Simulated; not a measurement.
## P2_1/m (COD entry) CsBC2F8, displaced supercell (96 atoms): cost and accuracy of settings

Aim: see how far forces, energy, pressure and gap of P2_1/m (COD entry) CsBC2F8, displaced supercell (96 atoms) move when the settings change, and what each change costs. A setting counts as converged where the r.m.s. difference of forces stays under 1 % of the r.m.s. force.

Method: Kohn-Sham DFT, PBE, PAW (set soft_2), plane waves.

Report form: the programs' logs are mostly left out.

### 1. Set-up

The cell holds 96 atoms: 8 Cs, 8 B, 16 C and 64 F. Cell: a = 11.916 Å, b = 15.256 Å, c = 8.300 Å, α = 90.0°, β = 100.5°, γ = 90.0°. It derives from CsBC2F8 (P2_1/m, COD entry), repeated 2×2×1. P2_1/m (COD entry) CsBC2F8 (cell 5.958, 7.628, 8.3, 90, 100.5, 90), 2 x 2 x 1 conventional cells; every coordinate displaced by a Gaussian of 0.05 Å.

Before any run, some limits are plain. Spin–orbit coupling is left out, which matters for the levels of the heavy elements.

### 2. Plane-wave single point

This run is the reference for what follows, at a cutoff of 420 eV.

The input, input.yaml:

```yaml
crystal:
  lattice:
    - [11.916, 0.0, 0.0]
    - [0.0, 15.256, 0.0]
    - [-1.5125, 0.0, 8.16072]
  atoms:
    - { symbol: Cs, position: [0.00583, 0.1259, 0.21267] }
    - { symbol: Cs, position: [0.49714, 0.37931, 0.77336] }
    - { symbol: B, position: [0.3418, 0.12376, 0.79307] }
    - { symbol: B, position: [0.16662, 0.37558, 0.20248] }
    - { symbol: C, position: [0.35465, 0.12034, 0.58974] }
    - { symbol: C, position: [0.16032, 0.37267, 0.4048] }
    - { symbol: C, position: [0.2169, 0.12647, 0.83876] }
    - { symbol: C, position: [0.28594, 0.38122, 0.16319] }
    - { symbol: F, position: [0.15044, 0.19912, 0.7766] }
    - { symbol: F, position: [0.34481, 0.44991, 0.23412] }
    - { symbol: F, position: [0.34659, 0.30763, 0.23284] }
    - { symbol: F, position: [0.14713, 0.05659, 0.76062] }
    - { symbol: F, position: [0.21354, 0.12651, 0.0072] }
    - { symbol: F, position: [0.28266, 0.38005, 0.00608] }
    - { symbol: F, position: [0.25019, 0.12727, 0.48653] }
    - { symbol: F, position: [0.2583, 0.37428, 0.51482] }
    - { symbol: F, position: [0.39693, 0.1952, 0.54539] }
    - { symbol: F, position: [0.08605, 0.44605, 0.45134] }
    - { symbol: F, position: [0.09985, 0.30635, 0.46193] }
    - { symbol: F, position: [0.40553, 0.05927, 0.55682] }
    - { symbol: F, position: [0.39802, 0.19974, 0.86792] }
    - { symbol: F, position: [0.10822, 0.44696, 0.12465] }
    - { symbol: F, position: [0.09882, 0.29701, 0.13223] }
    - { symbol: F, position: [0.40413, 0.05031, 0.87672] }
    - { symbol: Cs, position: [0.00854, 0.62564, 0.22249] }
    - { symbol: Cs, position: [0.49294, 0.87308, 0.77907] }
    - { symbol: B, position: [0.33958, 0.62356, 0.79573] }
    - { symbol: B, position: [0.15871, 0.88, 0.21155] }
    - { symbol: C, position: [0.34066, 0.62556, 0.58838] }
    - { symbol: C, position: [0.15271, 0.87281, 0.40298] }
    - { symbol: C, position: [0.2119, 0.63043, 0.83646] }
    - { symbol: C, position: [0.29046, 0.87489, 0.1549] }
    - { symbol: F, position: [0.15038, 0.69579, 0.77085] }
    - { symbol: F, position: [0.36145, 0.94301, 0.22369] }
    - { symbol: F, position: [0.34584, 0.80114, 0.21895] }
    - { symbol: F, position: [0.14799, 0.56168, 0.76499] }
    - { symbol: F, position: [0.21426, 0.63186, 0.98954] }
    - { symbol: F, position: [0.27675, 0.87465, 0.99827] }
    - { symbol: F, position: [0.24399, 0.62898, 0.49239] }
    - { symbol: F, position: [0.25107, 0.87086, 0.50004] }
    - { symbol: F, position: [0.4021, 0.69073, 0.54815] }
    - { symbol: F, position: [0.09585, 0.94455, 0.45302] }
    - { symbol: F, position: [0.09447, 0.80262, 0.45275] }
    - { symbol: F, position: [0.40644, 0.56, 0.55097] }
    - { symbol: F, position: [0.3899, 0.6982, 0.85676] }
    - { symbol: F, position: [0.10489, 0.9545, 0.13676] }
    - { symbol: F, position: [0.10423, 0.80109, 0.13093] }
    - { symbol: F, position: [0.39809, 0.54736, 0.87155] }
    - { symbol: Cs, position: [0.51283, 0.12226, 0.2211] }
    - { symbol: Cs, position: [0.98135, 0.37795, 0.76372] }
    - { symbol: B, position: [0.84627, 0.12827, 0.79081] }
    - { symbol: B, position: [0.6552, 0.37929, 0.20876] }
    - { symbol: C, position: [0.84825, 0.12569, 0.61133] }
    - { symbol: C, position: [0.65544, 0.37506, 0.39773] }
    - { symbol: C, position: [0.71742, 0.12499, 0.8362] }
    - { symbol: C, position: [0.78438, 0.38068, 0.16699] }
    - { symbol: F, position: [0.6511, 0.19603, 0.78103] }
    - { symbol: F, position: [0.84522, 0.44642, 0.23174] }
    - { symbol: F, position: [0.84023, 0.30449, 0.21193] }
    - { symbol: F, position: [0.65294, 0.05186, 0.76498] }
    - { symbol: F, position: [0.71216, 0.12322, 0.00013] }
    - { symbol: F, position: [0.78988, 0.36965, 0.00218] }
    - { symbol: F, position: [0.74331, 0.12722, 0.49636] }
    - { symbol: F, position: [0.75781, 0.37291, 0.51343] }
    - { symbol: F, position: [0.91035, 0.19723, 0.54836] }
    - { symbol: F, position: [0.60135, 0.44362, 0.45052] }
    - { symbol: F, position: [0.5955, 0.30473, 0.45298] }
    - { symbol: F, position: [0.89642, 0.05313, 0.55573] }
    - { symbol: F, position: [0.89682, 0.19681, 0.87033] }
    - { symbol: F, position: [0.60334, 0.44507, 0.1415] }
    - { symbol: F, position: [0.59755, 0.30393, 0.12411] }
    - { symbol: F, position: [0.89319, 0.05094, 0.85535] }
    - { symbol: Cs, position: [0.50852, 0.62692, 0.21819] }
    - { symbol: Cs, position: [0.98689, 0.87616, 0.77916] }
    - { symbol: B, position: [0.84596, 0.62711, 0.78812] }
    - { symbol: B, position: [0.66373, 0.87593, 0.20084] }
    - { symbol: C, position: [0.8336, 0.62204, 0.58708] }
    - { symbol: C, position: [0.65916, 0.87311, 0.40151] }
    [... 12 atom lines left out ...]
    - { symbol: F, position: [0.59984, 0.80688, 0.46032] }
    - { symbol: F, position: [0.90093, 0.55264, 0.54907] }
    - { symbol: F, position: [0.8977, 0.70179, 0.86387] }
    - { symbol: F, position: [0.60794, 0.95113, 0.14237] }
    - { symbol: F, position: [0.60388, 0.80615, 0.13102] }
    - { symbol: F, position: [0.89259, 0.5488, 0.87382] }
kpoints:
  mp_grid: { grid: [1, 1, 2] }
hamiltonian:
  xc: pbe
scf:
  occupations: { method: fermi_dirac, width: 0.05 }
output:
  forces: true
  stress: true
  populations: true
  dos:
    method: { smearing: { sigma: 0.08 } }
    de: 0.1
    projected: { site_lists: { B: [B], C: [C], Cs: [Cs], F: [F] } }
  eigenvalues: true
  write_density: true
  write_potential: true
  volumetric_format: npy
```

Launch:

```console
> dft run input.yaml --threads 8 --pin off --max-ram 15872MiB --backend cpu --events-out ev --progress --plain --runs-dir out
```

Wall time 11 s (8 threads of AMD EPYC 9R45, shared host); peak memory 5.4 GiB; 79 s of CPU time.

Read from the output:

| Property | Result |
| --- | --- |
| free energy | -102369.4883 eV |
| free energy per atom | -1066.3488 eV/atom |
| SCF cycles | 9 |
| pressure | 5.926 GPa |
| r.m.s. force component | 2.114 eV/Å |
| longest force | 12.03 eV/Å |
| Fermi energy | 4.249 eV |
| gap (highest filled to lowest empty level) | 5.805 eV |
| spilling of the projection | 0.007005 |

The r.m.s. force component of 2.1 eV/Å and the pressure of 5.9 GPa set the scale for the differences below.

### 3. Functional PBEsol

PBEsol restores the gradient expansion of exchange for slowly varying densities and usually gives shorter bonds in solids than PBE.

This step: Kohn-Sham DFT, PBEsol, PAW (set soft_2), plane waves.

input.yaml, the sections that differ from step 2:

```yaml
hamiltonian:
  xc: pbesol
output:
  forces: true
  stress: true
  populations: true
  dos:
    method: { smearing: { sigma: 0.15 } }
    de: 0.1
    projected: { site_lists: { B: [B], C: [C], Cs: [Cs], F: [F] } }
  eigenvalues: true
# crystal, kpoints, scf: as in step 2
```

The job ended after 10 s (8 threads; peak memory 5.4 GiB).

Forces differ from the reference by 187 meV/Å r.m.s., 8.8 % of their size; the pressure by -2.1 GPa and the gap by -0.061 eV.

### 4. Support functions high

With localised support functions most steps grow linearly with size, though the diagonalisation grows faster unless the density matrix is cut; this run measures error and cost at this size.

This step: Kohn-Sham DFT, PBE, PAW (set soft_2), localised support functions (high).

input.yaml, the sections that differ from step 3:

```yaml
hamiltonian:
  xc: pbe
scf:
  occupations: { method: fermi_dirac, width: 0.05 }
  eigensolver: { kind: { support_functions: { accuracy: high } } }
  max_iter: 150
output:
  forces: true
  stress: true
# crystal, kpoints: as in step 3
```

Wall time 3 s (8 threads); peak memory 0.83 GiB.

The run ended with an error.

The program's message: “Error: memory limit exceeded: the `scf loop` phase needs 17.10 GiB against the run's memory maximum of 15.50 GiB; largest carriers: support functions 14.00 GiB, density mixer 0.98 GiB, ion tables 0.73 …”

The refusal is over memory: the job needs 17.10 GiB where 15.50 GiB were allowed.

### 5. Support functions high

After the refusal for memory the run is tried again with basis.xc_grid typed, in the hope of saving memory. Against the reference, the basis becomes support functions and the exchange-correlation grid changes.

input.yaml: that of step 4 with these lines changed.

```diff
@@ -18 +18,3 @@
   stress: true
+basis:
+  xc_grid: 1
```

Elapsed: 2.9 s, on 8 threads; peak memory 0.85 GiB.

The run ended with an error.

The program's message: “Error: memory limit exceeded: the `scf loop` phase needs 17.03 GiB against the run's memory maximum of 15.50 GiB; largest carriers: support functions 14.00 GiB, density mixer 0.98 GiB, iteration grids …”

The refusal is over memory: the job needs 17.03 GiB where 15.50 GiB were allowed.

### 6. Own harder PAW set (1050 eV)

The potentials are swapped, which tests an error that a higher cutoff doesn't remove. Both sets freeze the same number of core electrons. Besides, the cutoff goes from 420 to 1050 eV.

This step: Kohn-Sham DFT, PBE, PAW (dft set), plane waves.

input.yaml, the sections that differ from step 5:

```yaml
hamiltonian:
  xc: pbe
  pseudopotentials: { kind: paw, source: dft }
scf:
  occupations: { method: fermi_dirac, width: 0.05 }
output:
  forces: true
  stress: true
  populations: intrinsic
  dos:
    method: { smearing: { sigma: 0.08 } }
    de: 0.1
    projected: { site_lists: { B: [B], C: [C], Cs: [Cs], F: [F] } }
  eigenvalues: true
# crystal, kpoints: as in step 5
# basis: removed
```

It took 63 s on 8 threads; peak memory 12 GiB; 7.5 min of CPU time.

The program notes that it cut back its work space to fit the memory limit.

Keys that differ from the reference: hamiltonian.pseudopotentials.kind = "paw" and hamiltonian.pseudopotentials.source = "dft".

Forces differ from the reference by 18 meV/Å r.m.s., 0.85 % of their size; the pressure by +0.089 GPa and the gap by -0.013 eV. It took 63 s and 12 cycles; the reference's time can't be set against it, since the two runs asked for unlike analyses.

### 7. Γ point alone

Γ alone is the cheapest sampling; it is sound only if the cell is large enough.

This step: Kohn-Sham DFT, PBE, PAW (set soft_2), plane waves.

input.yaml, the sections that differ from step 6:

```yaml
kpoints:
  mp_grid: { grid: [1, 1, 1] }
hamiltonian:
  xc: pbe
output:
  forces: true
  stress: true
  populations: true
  dos:
    method: { smearing: { sigma: 0.08 } }
    de: 0.1
    projected: { site_lists: { B: [B], C: [C], Cs: [Cs], F: [F] } }
  eigenvalues: true
# crystal, scf: as in step 6
```

Wall time 5.9 s (8 threads); peak memory 2.1 GiB; 38 s of CPU time.

Forces differ from the reference by 3.7 meV/Å r.m.s., 0.17 % of their size, well within a tolerance of 1 %; the energy by -0.24 meV/atom. The setting is coarser than the default on purpose.

### 8. Other settings

Changed here: hamiltonian.dispersion = "d3bjatm", scf.occupations.method = "gaussian" and scf.occupations.width = 0.005.

This step: Kohn-Sham DFT, PBE+D3(BJ) with three-body term, PAW (set soft_2), plane waves.

input.yaml: that of step 7 with these lines changed.

```diff
@@ -8,7 +8,8 @@
 kpoints:
-  mp_grid: { grid: [1, 1, 1] }
+  mp_grid: { grid: [1, 1, 2] }
 hamiltonian:
   xc: pbe
+  dispersion: d3bjatm
 scf:
-  occupations: { method: fermi_dirac, width: 0.05 }
+  occupations: { method: gaussian, width: 0.005 }
 output:
@@ -18,3 +19,3 @@
   dos:
-    method: { smearing: { sigma: 0.08 } }
+    method: { smearing: { sigma: 0.1 } }
     de: 0.1
```

Run time: 12 s. Hardware: 8 threads; peak memory 5.3 GiB.

Forces differ from the reference by 2.3 meV/Å r.m.s., 0.11 % of their size; the pressure by -0.65 GPa.

Runs without a result: support functions high (refused); support functions high (refused).

### 9. What each setting buys

Differences are against the plane-wave reference (Kohn-Sham DFT, PBE, PAW (set soft_2), plane waves), whose r.m.s. force component is 2.11 eV/Å. Energies are set beside the reference only for runs with its functional, potentials and electron count. Times are for 8 threads of AMD EPYC 9R45, shared host. The reference's time includes grids, which some other runs skip.

```csv
run,"Δ force, r.m.s. (meV/Å)",share of r.m.s. force (%),Δ energy (meV/atom),Δ pressure (GPa),Δ gap (eV),cycles,time,host memory (GiB)
reference,-,-,-,-,-,9,11 s,5.4
functional PBEsol,187,8.82,-,-2.05,-0.0606,10,10 s,5.4
own harder PAW set (1050 eV),18.0,0.851,-,0.0895,-0.0132,12,63 s,12
Γ point alone,3.66,0.173,-0.243,-0.0016,0.0015,9,5.9 s,2.1
"hamiltonian.dispersion = "d3bjatm", scf.occupations.method = "gaussian" and scf.occupations.width = 0.005",2.28,0.108,-,-0.655,0,9,12 s,5.3
```

### 10. The reference in detail

The comparisons rest on this run, so its electronic structure is set out here.

Neighbours are counted within 1.62 Å (F-C), 1.72 Å (F-B), 3.93 Å (F-Cs), 1.95 Å (C-B).

Length of the force by element and coordination:

```csv
element,coordination,atoms,mean length of the force (eV/Å),spread,least,most
B,all,8,3.83,1.80,1.41,7.06
C,all,16,4.86,3.03,0.774,12.0
Cs,all,8,0.154,0.0742,0.0311,0.244
F,all,64,2.27,2.13,0.281,11.3
F,2,24,2.09,1.97,0.330,10.3
F,3,40,2.38,2.21,0.281,11.3
```

Löwdin charges by element and coordination (they lack the spilled electrons, 0.044 e an atom on average):

```csv
element,coordination,atoms,mean charge (e),spread,least,most
B,all,8,0.438,0.0114,0.420,0.456
C,all,16,0.721,0.0109,0.704,0.745
Cs,all,8,0.860,0.0019,0.858,0.864
F,all,64,-0.276,0.0652,-0.405,-0.117
F,2,24,-0.249,0.0389,-0.316,-0.163
F,3,40,-0.292,0.0722,-0.405,-0.117
```

States in the cell by windows of 1 eV, zero at the Fermi level; the larger projections on atomic orbitals stand beside the total:

```csv
from (eV),to (eV),total,F p,Cs p,C p
-14,-13,17.3,9.4,0.0,0.1
-13,-12,2.0,1.1,0.0,0.5
-12,-11,37.1,23.5,0.3,7.9
-11,-10,50.7,34.3,1.0,9.7
-10,-9,36.4,15.8,16.0,2.2
-9,-8,47.6,18.1,26.3,0.4
-8,-7,73.1,68.0,2.5,0.3
-7,-6,77.2,73.6,1.2,0.3
-6,-5,76.1,73.5,0.4,0.8
-5,-4,17.4,13.6,0.1,1.4
-4,-3,12.4,7.0,0.0,2.3
-3,-2,1.9,1.0,0.0,0.4
-2,2,0.0,0.0,0.0,0.0
2,3,1.6,0.2,0.0,0.3
3,4,21.9,4.0,0.0,7.2
4,5,34.4,3.6,0.0,7.4
```

The curve was stored every 0.10 eV, coarse against its broadening of 0.08 eV, so these counts are rough.

Between -26 and -14 eV lie 58 more states.

The stored curve holds about 507 of the 608 electrons; the rest, give or take the few that broadening carries across the Fermi level, lie in deeper levels below its range.

The levels nearest the highest filled one (over half full), pooled over k-points and spins:

```csv
level less the highest filled one (eV),occupation
-0.353,2
-0.348,2
-0.267,2
-0.263,2
-8.0e-4,2
0,2
5.81,0
5.91,0
5.97,0
6.04,0
6.09,0
6.11,0
```

Electrostatic potential energy in the ac plane at fractional y = 0.120, with atoms of Cs and B and C and F within 0.2 Å of it. With pseudopotentials it is smooth inside the atoms' cores, unlike the true potential.

Ten even steps from '0' (-49 eV) to '9' (8 eV), each cell a mean:
```
9999972138999999999999720289999999
9999986458999999999999853589999999
9999983016876799999999840168767899
9999961005511589999999610056214899
9999972037300489999999720374003899
9999987788412689999999876885116899
9999999998777899999999999987667899
9999999999864589999999999987314899
9999999999610168999999999984002799
9999999987400178999999998654004899
9999999622322589999999994115558999
9999998311477899999999972016889999
9999999423799999999999984359999999
9999999878999999998999998899999999
7789999999999998877789999999999998
5568999999999987544578999999999876
5446899999999985455458999999999754
5546899999999974555458999999998645
5557999999999874555468999999998645
4468999999999975445689999999998754
5689999889999987667899998899999865
8899995238999999889999953489999988
9999972017999999999999720179999999
```
Columns run along a (11.9 Å; values clipped at the 3rd and 97th percentile), rows up along c (8.3 Å). Atoms in or near the plane, at fractional coordinates: Cs at (0.01, 0.21), B at (0.34, 0.79), C at (0.35, 0.59), C at (0.22, 0.84), F at (0.21, 0.01), F at (0.25, 0.49), Cs at (0.51, 0.22), B at (0.85, 0.79), C at (0.85, 0.61), C at (0.72, 0.84), F at (0.71, 0.00), F at (0.74, 0.50).

[end of part 1 of 2]

[Logs are printed without paths, hosts, clocks, repeated set-up lines and the standing remarks that a program may print on its own settings, such as how far it seeks lower states.]

[Hosts, paths, dates, database ids (printed as entryN), source tags and the programs' standing remarks are cut or masked in the printed files.]
